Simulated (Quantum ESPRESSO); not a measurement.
# T-CdCl2: band edges from 1 to 2 sheets (PBEsol, Quantum ESPRESSO)

How do the band edges of T-CdCl2 move as sheets are stacked?

All values are computed: Quantum ESPRESSO 7.5, PBEsol, plane waves, scalar-relativistic unless marked; slabs or sheets with vacuum, the vacuum level from the planar mean of the electrostatic potential.

| sheets | ionisation potential (eV) | affinity (eV) | gap (eV) | gap on the path |
| --- | --- | --- | --- | --- |
| 1 | 7.94 | 4.00 | 3.94 | direct at Γ |
| 2 | 7.94 | 4.22 | 3.72 | direct at Γ |
| crystal, unrelaxed | - | - | 3.25 | - |

From 1 to 2 sheets the gap goes from 3.94 to 3.72 eV: the valence top moves down by 0.00 eV and the conduction bottom down by 0.22 eV. Most of the change is in the conduction band. Levels whose orbitals reach out of the sheet split into bonding and antibonding partners across the gap between sheets, and the partner nearer the gap forms the new edge.

Kohn–Sham gaps are too small, and the added screening by further sheets, which shifts true quasiparticle edges, is missing.

Measured cost of this study's runs, whether or not they are used above (CdCl2, cutoff 544.2 eV), on shared hosts:

| program | run | level | atoms | k-mesh | hardware | wall time |
| --- | --- | --- | --- | --- | --- | --- |
| Quantum ESPRESSO's pw.x | SCF | PBEsol | 3 | 8×8×8 | 4 MPI ranks of Intel Xeon at 2.50GHz (Skylake/Cascade Lake) | 41 s |
| Quantum ESPRESSO's pw.x | relaxation of atoms | PBEsol+D3(BJ) | 3 | 6×6×1 | 4 MPI ranks of Intel Xeon at 2.50GHz (Skylake/Cascade Lake) | 2.9 min |
| Quantum ESPRESSO's pw.x | SCF | PBEsol | 3 | 12×12×1 | 4 MPI ranks of Intel Xeon at 2.50GHz (Skylake/Cascade Lake) | 61 s |
| Quantum ESPRESSO's pp.x and average.x | post-processing | PBEsol | 3 | 12×12×1 | 1 thread of Intel Xeon at 2.50GHz (Skylake/Cascade Lake) | 5.5 s |
| Quantum ESPRESSO's pw.x | bands at fixed density | PBEsol | 3 | – | 4 MPI ranks of Intel Xeon at 2.50GHz (Skylake/Cascade Lake) | 72 s |
| Quantum ESPRESSO's pw.x | relaxation of atoms | PBEsol+D3(BJ) | 6 | 6×6×1 | 4 MPI ranks of AMD EPYC 9R45 (Zen 5) | 66 s |
| Quantum ESPRESSO's pw.x | SCF | PBEsol | 6 | 12×12×1 | 4 MPI ranks of AMD EPYC 9R45 (Zen 5) | 28 s |
| Quantum ESPRESSO's pp.x and average.x | post-processing | PBEsol | 6 | 12×12×1 | 1 thread of AMD EPYC 9R45 (Zen 5) | 3.1 s |
| Quantum ESPRESSO's pw.x | bands at fixed density | PBEsol | 6 | – | 4 MPI ranks of AMD EPYC 9R45 (Zen 5) | 40 s |

Each time is that of one step. Some steps read the files of earlier runs, which need not all be listed here.
